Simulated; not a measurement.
## What other settings do to the phonons of GaN (Fm-3m)

Which inputs matter for the phonons of GaN (Fm-3m), and which break the run?

Program: an electronic-structure code. Level of theory: DFT LDA, scalar-relativistic, plane waves, norm-conserving pseudopotentials. Results are calculated unless marked as measured.

### 1. The structure

It takes space group Fm-3m (No. 225, cubic). Conventional cell: a = 4.179 Å, b = 4.179 Å, c = 4.179 Å, α = 90.00°, β = 90.00°, γ = 90.00°. Nearest to Ga lie 6 N at 2.09 Å. N has 6 Ga at 2.09 Å nearest. Farther neighbours and most contacts between anions are not listed.

### 2. Linear response at the zone centre

The cell comes from relaxations at this level that are not shown. The zone centre comes first: it holds the modes that light can see, as far as symmetry allows. The response to a homogeneous field gives the Born charges and the dielectric tensor, and its change with displacement the Raman tensors.

The input, input.yaml:

```yaml
crystal:
  lattice:
    - [0.0, 2.0896594953, 2.0896594953]
    - [2.0896594953, 0.0, 2.0896594953]
    - [2.0896594953, 2.0896594953, 0.0]
  atoms:
    - { symbol: Ga, position: [0.0, 0.0, 0.0] }
    - { symbol: "N", position: [0.5, 0.5, 0.5] }
kpoints:
  mp_grid: { grid: [12, 12, 12] }
hamiltonian:
  xc: lda
  pseudopotentials: { kind: nc }
scf:
  occupations: { method: fixed }
output:
  eigenvalues: true
phonons:
  method: dfpt
  dielectric: true
  rigid_motions: translations
  raman: true
```

Run with:

```
> dft run input.yaml --threads 4 --pin off --max-ram 10240MiB --backend cpu --events-out ev --progress --plain --runs-dir out
```

The program printed:

```text
Engine: dft, aarch64-unknown-linux-gnu
Pseudopotentials: kind: nc
Pseudopotential: Ga, nc, valence charge 13, recommended cutoff 1088.45545 eV (normal), Ga.nc.paw (PseudoDojo's, or run here from an input of PseudoDojo's: the run reads no file of this project's for it)
Pseudopotential: N, nc, valence charge 5, recommended cutoff 1142.878222 eV (normal), N.nc.paw (PseudoDojo's, or run here from an input of PseudoDojo's: the run reads no file of this project's for it)
Functional definition: SPW92
  exchange = slater_x
  correlation = pw_c
Crystal: 2 atoms, lattice volume = 18.250 Å³
Basis set: ecut = 1142.878222 eV, 1639 PW (Γ), exchange–correlation on 72×72×72 points (8 copies of the dense FFT grid, shifted against one another)
Bands: 13, of which v1, the nominal top of the filled ones, is band 9 counted from 1 (8 counted from 0)
Symmetry: 48 space group operations
k-points: 163 of 1728 (irreducible under 8 space group operations, time reversal used)
Non-local potential: Ga, projectors of the file, l = 0: 2, l = 1: 2, l = 2: 2
Non-local potential: N, projectors of the file, l = 0: 2, l = 1: 2
Initial density: superposition of atomic densities (chi_scale 0.1, normalization cell, long waves kept (reshape's long-wave potential 0.00 eV rms))
Initial wavefunctions: pseudopotential atomic-orbital guess
Functional: x = slater, c = lda
SCF iter   1: F=—  HF=-2360.818990 eV  |F-HF|=—  |Δ(HF+E_count)|=         —  Δρ=9.24e-2  dr2=1.51e0  ethr=3.10e-3  ⟨swp⟩=4.7  Hψ=10261  notcnv=0  defer=287
preconditioner: auto → none  [insulator: Δε(μ)=1.779 eV  Ē_g=19.579 eV  n_scr=8 (ndim 8)  ℏωp=36.9 eV  f_vac=0.000  ε∞_Penn≈4.5]
SCF iter   2: F=—  HF=-2360.451299 eV  |F-HF|=—  |Δ(HF+E_count)|=   3.68e-1  Δρ=4.90e-2  dr2=2.47e-1  ethr=3.10e-3  ⟨swp⟩=2.1  Hψ=4372  notcnv=0  defer=241
SCF iter   3: F=—  HF=-2360.383977 eV  |F-HF|=—  |Δ(HF+E_count)|=   6.73e-2  Δρ=1.60e-2  dr2=1.89e-2  ethr=1.37e-3  ⟨swp⟩=2.1  Hψ=3070  notcnv=0  defer=320
SCF iter   4: F=—  HF=-2360.380397 eV  |F-HF|=—  |Δ(HF+E_count)|=   3.58e-3  Δρ=2.29e-3  dr2=3.29e-4  ethr=1.05e-4  ⟨swp⟩=2.0  Hψ=2601  notcnv=0  defer=320
SCF iter   5: F=—  HF=-2360.380376 eV  |F-HF|=—  |Δ(HF+E_count)|=   2.10e-5  Δρ=2.43e-4  dr2=2.39e-6  ethr=1.83e-6  ⟨swp⟩=2.5  Hψ=3458  notcnv=0  defer=318
SCF iter   6: F=—  HF=-2360.380378 eV  |F-HF|=—  |Δ(HF+E_count)|=   2.34e-6  Δρ=6.68e-5  dr2=3.07e-7  ethr=1.33e-8  ⟨swp⟩=2.1  Hψ=3462  notcnv=0  defer=37
SCF iter   7: F=—  HF=-2360.380376 eV  |F-HF|=—  |Δ(HF+E_count)|=   1.96e-6  Δρ=9.80e-6  dr2=6.99e-9  ethr=1.71e-9  ⟨swp⟩=2.8  Hψ=3830  notcnv=0
SCF iter   8: F=-2360.380376 eV  HF=-2360.380376 eV  |F-HF|=3.55e-11  |Δ(HF+E_count)|=   2.25e-9  Δρ=9.11e-7  dr2=5.43e-11  ethr=1.00e-12  ⟨swp⟩=6.3  Hψ=14292  notcnv=0
SCF 1 converged in 8 iterations: F = -2360.380376 eV  dr2 = 5.43e-11
NSCF: frozen V_eff on 163 k-points
NSCF: frozen V_eff on 147 k-points
DFPT response loops at Γ: preconditioner auto → none (the input reference at scf.mixing.eps_inf says where Resta's filter doesn't serve); β = 0.50; Broyden in place of MSR1
── the response to a field inside a basis, on 14×14×14 k-points: an SCF that follows is theirs, and a resumed run solves both again ──
Bands: 10, of which v1, the nominal top of the filled ones, is band 9 counted from 1 (8 counted from 0)
k-points: 280
Initial density: handed on by an earlier stage of this run
Initial wavefunctions: pseudopotential atomic-orbital guess (no wavefunctions were taken with the density)
Eigensolver: Dense (280 Hₖ)
SCF iter   1: F=—  HF=-2360.376374 eV  |F-HF|=—  |Δ(HF+E_count)|=         —  Δρ=1.21e-4  dr2=3.23e-7  ethr=1.00e-1
preconditioner: auto → none  [insulator: Δε(μ)=0.690 eV  Ē_g=15.557 eV  n_scr=8 (ndim 8)  ℏωp=36.9 eV  f_vac=0.000  ε∞_Penn≈6.6]
SCF iter   2: F=—  HF=-2360.376375 eV  |F-HF|=—  |Δ(HF+E_count)|=   1.78e-7  Δρ=5.51e-5  dr2=4.66e-8  ethr=1.79e-9
SCF iter   3: F=—  HF=-2360.376375 eV  |F-HF|=—  |Δ(HF+E_count)|=   8.13e-8  Δρ=1.35e-5  dr2=5.34e-9  ethr=2.59e-10
SCF iter   4: F=—  HF=-2360.376375 eV  |F-HF|=—  |Δ(HF+E_count)|=   4.63e-9  Δρ=3.56e-6  dr2=1.56e-9  ethr=2.97e-11
SCF iter   5: F=-2360.376375 eV  HF=-2360.376375 eV  |F-HF|=9.09e-13  |Δ(HF+E_count)|=  3.46e-10  Δρ=2.12e-7  dr2=1.55e-12  ethr=8.65e-12
SCF 1 converged in 5 iterations: F = -2360.376375 eV  dr2 = 1.55e-12
DFPT response loops at Γ: mixed as the last ones told, above
DFPT response loops at Γ: mixed as the last ones told, above
SCF converged after 8 iterations
Free energy (F): -2360.380376 eV
Harris-Foulkes:  -2360.380376 eV  (|F-HF|=3.55e-11)
Internal energy: -2360.380376 eV  (E = F + TS)
E sigma→0 (E₀):  -2360.380376 eV
Fermi energy:    14.635407 eV
--- Per-component energies (eV) ---
  E_band       = 71.177507
  E_kinetic    = 1911.930681
  E_local      = -1246.172397  (includes V_loc(G=0)·N_el)
  E_nonlocal   = -1075.209170
  E_hartree    = 470.969104
  E_xc         = -645.546379
  E_vxc        = -461.309661  (∫ρ·V_xc dr)
  E_ewald      = -1776.352215
  E_smearing   = -0.000000  (= −TS)
  E_closure    = 0.000000  (closes the sum)
  Σ components = -2360.380376   (vs F -2360.380376, Δ=0.00e0)
--- Band table (eV; the first three rows and the last of 163) ---
  k-point 0: bands = [... 5 lower, 0.5087, 14.0743, 14.0743, 14.0743, 17.3227, 29.4463, 29.4463, 29.4463]
  k-point 1: bands = [... 5 lower, 0.4979, 13.2371, 14.0919, 14.0919, 17.9925, 27.4512, 28.9110, 28.9110]
  k-point 2: bands = [... 5 lower, 0.4936, 11.5981, 14.1448, 14.1448, 19.0773, 25.5261, 27.4944, 27.4944]
  k-point 162: bands = [... 5 lower, 3.5529, 9.0531, 9.0531, 9.8254, 19.8583, 24.6944, 25.0836, 25.0836]
--- Phonons (Γ-DFPT): 2 representative perturbations + reference, on 163 of 1728 k-points (Σ response iterations 6) ---
  k mesh reduced under 8 symmetry operations, with k and −k counted as one. Each operation leaves every solved perturbation unchanged. A smaller set is not considered because the run solves the response to a homogeneous field
  ASR residual: 7.875e-4 → 0.000e0 eV/Å²; symmetrization residual: 4.006e-6 eV/Å²
  ASR residual per site (eV/Å²): 7.88e-4 7.49e-4
  Γ frequencies (cm⁻¹): 0.00 0.00 0.00 249.44 249.44 249.44
  ε∞ (high-frequency dielectric tensor):
        8.011681     0.000000    -0.000000
        0.000000     8.011681    -0.000000
       -0.000000    -0.000000     8.011681
  ε⁰ (static dielectric tensor: ions relaxed, cell fixed):
       55.973805    -0.000000    -0.000000
       -0.000000    55.973805     0.000000
       -0.000000     0.000000    55.973805
  ε⁰ − ε∞ (ionic part):
       47.962125    -0.000000    -0.000000
       -0.000000    47.962125     0.000000
       -0.000000     0.000000    47.962125
  softest optical mode at Γ: 249.44 cm⁻¹; the repairs (sum rule, projections) moved no ω² at Γ by more than (3.87 cm⁻¹)²
  Born effective charges Z* (e; rows j = field, columns β = displacement):
    site 0:
         3.59295   -0.00000   -0.00000
         0.00000    3.59295    0.00000
         0.00000   -0.00000    3.59295
    site 1:
        -3.59295    0.00000    0.00000
        -0.00000   -3.59295   -0.00000
        -0.00000    0.00000   -3.59295
  Z* charge neutrality: 5.978e-4 e pre-enforcement
  solved inside a basis spanned on kpoints, on 14×14×14 k-points transformed towards the longest dipole: ε∞ is read to err by 2.1e-2, Z* by 1.4e-2 e (field_mesh: kpoints solves on kpoints); Z* is corrected for what the basis lacks
  Raman tensors (in the event stream and the table raman_tensors.tsv): an entry may err by 5.6e-4 Å², one of the second-order susceptibility by 7.6e-20 pm/V (basis, points and sum rule); their sum over the sites missed zero by 1.306e-21 Å² ahead of its enforcement
  optical modes at Γ without the LO–TO term, one row a degenerate level:
      ω (cm⁻¹)  modes    IR ((D/Å)²/amu)  static Raman (Å⁴/amu)  depolarisation
        249.44      3            76.6032                 0.0000               —
  optical modes at Γ + LO–TO along q̂ = [1.0000, 0.0000, 0.0000]:
      ω (cm⁻¹)  modes    IR ((D/Å)²/amu)  static Raman (Å⁴/amu)  depolarisation
        249.44      2            51.0688                 0.0000               —
        659.32      1            25.5344                 0.0000               —
  optical modes at Γ + LO–TO along q̂ = [0.0000, 1.0000, 0.0000]:
      ω (cm⁻¹)  modes    IR ((D/Å)²/amu)  static Raman (Å⁴/amu)  depolarisation
        249.44      2            51.0688                 0.0000               —
        659.32      1            25.5344                 0.0000               —
  optical modes at Γ + LO–TO along q̂ = [0.0000, 0.0000, 1.0000]:
      ω (cm⁻¹)  modes    IR ((D/Å)²/amu)  static Raman (Å⁴/amu)  depolarisation
        249.44      2            51.0688                 0.0000               —
        659.32      1            25.5344                 0.0000               —
```

Run time: 2.3 min. Hardware: 4 threads of Arm Neoverse V1, shared host; peak memory 1.6 GiB.

In the SCF lines HF is the Harris–Foulkes energy and dr2 the Hartree energy of the density residual, in eV; the loop may stop once dr2 is under the threshold and the program's other checks hold. Hψ counts applications of the Hamiltonian.

Numbers from this step:

| Property | Result |
| --- | --- |
| gap on the k-mesh | 0.6160 eV |
| volume per atom | 9.125 Å³ |
| sum-rule residual before enforcement | 7.88e-4 eV/Å² |
| miss of the charge sum rule | 5.98e-4 e |
| estimated error of the dielectric tensor | 0.02114 |
| estimated error of the Born charges | 0.01401 e |
| point group | m-3m |
| highest optical mode at the zone centre (no LO-TO term) | 249.4 cm⁻¹ |
| lowest optical zone-centre mode | 249.4 cm⁻¹ |
| mean high-frequency dielectric constant | 8.012 |
| largest Born charge (third of the trace) | 3.593 e |
| mean static dielectric constant | 55.97 |
| top of the zone-centre spectrum with the field | 659.3 cm⁻¹ |

Without the LO-TO term. Patterns of degenerate modes are one choice out of their space. Modes at Γ, with each element's share of the kinetic energy:

```csv
mode,frequency (cm⁻¹),symmetry,Ga %,N %
1,0.0,acoustic,83,17
2,0.0,acoustic,83,17
3,0.0,acoustic,83,17
4,249.4,T1u,17,83
5,249.4,T1u,17,83
6,249.4,T1u,17,83
```

Displacements in mode 5 (249.4 cm⁻¹), the largest set to 1:
```
Ga1  0.00  0.00 -0.20
N2   0.00  0.00  1.00
```

Before it was imposed, the acoustic sum rule was missed by 7.9e-4 eV/Å² and the charge sum rule by 6.0e-4 e. Small misses are needed for a sound result but don't prove that mesh and cutoff are converged. The lowest optical mode is real, 249 cm⁻¹.

### 3. Response at finite wavevector

Stability and thermal properties need the whole zone. Linear response on a 4×4×4 q mesh gives force constants as far as a supercell of that size would, and the tensors from the zone-centre run are typed in so that the long-range dipole term is interpolated apart.

input.yaml, the sections that differ from step 2:

```yaml
phonons:
  method: dfpt
  qmesh: [4, 4, 4]
  temperatures: { t_max: 1000, t_step: 50 }
  qpath:
    path:
      - [[0.0, 0.0, 0.0], [0.5, 0.0, 0.5], [0.625, 0.25, 0.625]]
      - [[0.375, 0.375, 0.75], [0.0, 0.0, 0.0], [0.5, 0.5, 0.5], [0.5, 0.25, 0.75], [0.5, 0.0, 0.5]]
    npoints: 10
  non_analytic_term:
    high_frequency_dielectric_tensor: [[8.0117, 0.0, 0.0], [0.0, 8.0117, 0.0], [0.0, 0.0, 8.0117]]
    born_effective_charges:
      - { species: Ga, tensor: [[3.593, 0.0, 0.0], [0.0, 3.593, 0.0], [0.0, 0.0, 3.593]] }
      - { species: "N", tensor: [[-3.593, 0.0, 0.0], [0.0, -3.593, 0.0], [0.0, 0.0, -3.593]] }
    source: "zone-centre run at this cell"
# crystal, kpoints, hamiltonian, scf, output: as in step 2
```

The program printed:

```text
[...]
Crystal: 2 atoms, lattice volume = 18.250 Å³
Basis set: ecut = 1142.878222 eV, 1639 PW (Γ), exchange–correlation on 72×72×72 points (8 copies of the dense FFT grid, shifted against one another)
Bands: 13, of which v1, the nominal top of the filled ones, is band 9 counted from 1 (8 counted from 0)
Symmetry: 48 space group operations
k-points: 72 of 1728
[...]
SCF iter   1: F=—  HF=-2360.818967 eV  |F-HF|=—  |Δ(HF+E_count)|=         —  Δρ=9.24e-2  dr2=1.51e0  ethr=3.10e-3  ⟨swp⟩=4.7  Hψ=4535  notcnv=0  defer=124
[...]
SCF iter   9: F=-2360.380376 eV  HF=-2360.380376 eV  |F-HF|=0.00e0  |Δ(HF+E_count)|=  1.82e-11  Δρ=1.90e-8  dr2=2.52e-14  ethr=1.00e-12  ⟨swp⟩=7.1  Hψ=5006  notcnv=0
SCF 1 converged in 9 iterations: F = -2360.380376 eV  dr2 = 2.52e-14
NSCF: frozen V_eff on 72 k-points
[...]
DFPT response loops at q = (0, 0, 0) (fractional): preconditioner auto → none (the input reference at scf.mixing.eps_inf says where Resta's filter doesn't serve); β = 0.50; Broyden in place of MSR1
[...]
SCF converged after 9 iterations
Free energy (F): -2360.380376 eV
[...]
Internal energy: -2360.380376 eV  (E = F + TS)
E sigma→0 (E₀):  -2360.380376 eV
Fermi energy:    14.635405 eV
[...]
--- Band table (eV; the first three rows and the last of 72) ---
  k-point 0: bands = [... 5 lower, 0.5087, 14.0743, 14.0743, 14.0743, 17.3227, 29.4463, 29.4463, 29.4463]
  k-point 1: bands = [... 5 lower, 0.4979, 13.2371, 14.0918, 14.0918, 17.9925, 27.4512, 28.9110, 28.9110]
  k-point 2: bands = [... 5 lower, 0.4937, 11.5981, 14.1448, 14.1448, 19.0773, 25.5261, 27.4944, 27.4944]
  k-point 71: bands = [... 5 lower, 3.5529, 9.0531, 9.0531, 9.8254, 19.8583, 24.6944, 25.0836, 25.0836]
--- Phonons (Γ-DFPT): 2 representative perturbations + reference (Σ response iterations 6) ---
  ASR residual: 1.831e-5 → 0.000e0 eV/Å²; symmetrization residual: 2.894e-7 eV/Å²
  ASR residual per site (eV/Å²): 1.83e-5 1.67e-5
  Γ frequencies (cm⁻¹): 0.00 0.00 0.00 249.44 249.44 249.44
--- Phonons (arbitrary-q DFPT): 8 irreducible q on the 4×4×4 mesh ---
  q = [0.0000, 0.0000, 0.0000] (star 1, of the zone-centre solve; hermiticity 2.17e-7, symmetrization 2.70e-14): -0.00 0.00 0.00 249.44 249.44 249.44
  q = [0.0000, 0.0000, 0.2500] (star 8, 2 solved perturbations on 936 of 1728 k-point pairs; hermiticity 4.82e-8, symmetrization 2.57e-12, the responses' own estimated error 2.1e-5 eV/Å²): 117.78 117.78 254.33 254.33 265.92 660.42
[...]
q = [0.0000, 0.2500, 0.2500] (star 6, 4 solved perturbations in 1608 linear systems a pass and spin channel, the states on 510 of 1728 k-point pairs; hermiticity 1.73e-7, symmetrization 7.62e-13, the responses' own estimated error 2.4e-5 eV/Å²): 136.65 136.65 227.48 370.20 370.20 624.21
[...]
sum rule: each row above includes the acoustic sum rule's correction from the zone centre's row sums; it moved no ω² by more than (0.57 cm⁻¹)²
  mesh force constants: q→R imaginary residual 1.40e-18; ASR residual 1.831e-5 → 0.000e0 eV/Å²; symmetrization residual 5.329e-15 eV/Å²
  interpolated dispersion: 63 rows × 6 modes
  density of states and harmonic sums: on the 28×28×28 q-mesh, interpolated from the force constants of a 4×4×4 supercell (with the dipole–dipole term of supplied tensors)
  largest difference from the sums on the solved wave vectors: F 4.79e-3 eV, S 8.90e-6 and C_V 3.94e-6 eV/K
  zero-point energy: 0.121689 eV/cell   skipped modes (ω ≤ 0): 3   left out of the sums: 2.28e-5 of the cell's modes: C_V's classical limit lies that fraction below 3 k_B per atom; for a crystal, a wire or a layer, F and S can be off by more, and a phonons.interpolated_qmesh denser along its periods is the remedy for the sampling
```

The job ended after 3.6 min (4 threads; peak memory 3.6 GiB).

Numbers from this step:

| Item | Value |
| --- | --- |
| sum-rule residual before enforcement | 1.83e-5 eV/Å² |
| lowest frequency on the path | 0 cm⁻¹ |
| highest frequency on the path or at a solved wavevector | 661.1 cm⁻¹ |
| mean frequency | 327.2 cm⁻¹ |
| Debye temperature (second moment) | 682 K |
| logarithmic mean frequency | 287 cm⁻¹ |
| lowest mode on the q mesh (acoustic modes at Γ apart) | 117.8 cm⁻¹ |
| zero-point energy per atom | 60.84 meV |
| heat capacity at 300 K | 19.97 J/(mol atoms K) |
| vibrational entropy at 300 K | 19.80 J/(mol atoms K) |

Frequencies (cm⁻¹) solved at each irreducible wavevector; negative means imaginary. Frequencies by wavevector, by row:

```csv
q in reciprocal lattice units,star,mode 1,mode 2,mode 3,mode 4,mode 5,mode 6
0 0 0,1,0,0,0,249.4,249.4,249.4
0 0 0.25,8,117.8,117.8,254.3,254.3,265.9,660.4
0 0 -0.5,4,155,155,188.5,188.5,377.8,649.6
0 0.25 0.25,6,136.7,136.7,227.5,370.2,370.2,624.2
0 0.25 -0.5,24,161.9,194.1,279.1,354.7,462.1,611.9
0 0.25 -0.25,12,148.1,190.3,230.3,291.5,482.5,624.3
0 -0.5 -0.5,3,166.8,166.8,258.3,427,427,586.6
0.25 -0.5 -0.25,6,212.2,222.7,222.7,490.4,534.5,534.5
```

Symmetry leaves 8 wavevectors to solve. The lowest mode among them, the acoustic zeros apart, lies at q = (0, 0, 0.25) and is real, 118 cm⁻¹.

[end of part 1 of 3]

[Logs are printed without paths, hosts, clocks, repeated set-up lines and the standing remarks that a program may print on its own settings, such as how far it seeks lower states.]

[Hosts, paths, dates, database ids (printed as entryN), source tags and the programs' standing remarks are cut or masked in the printed files.]
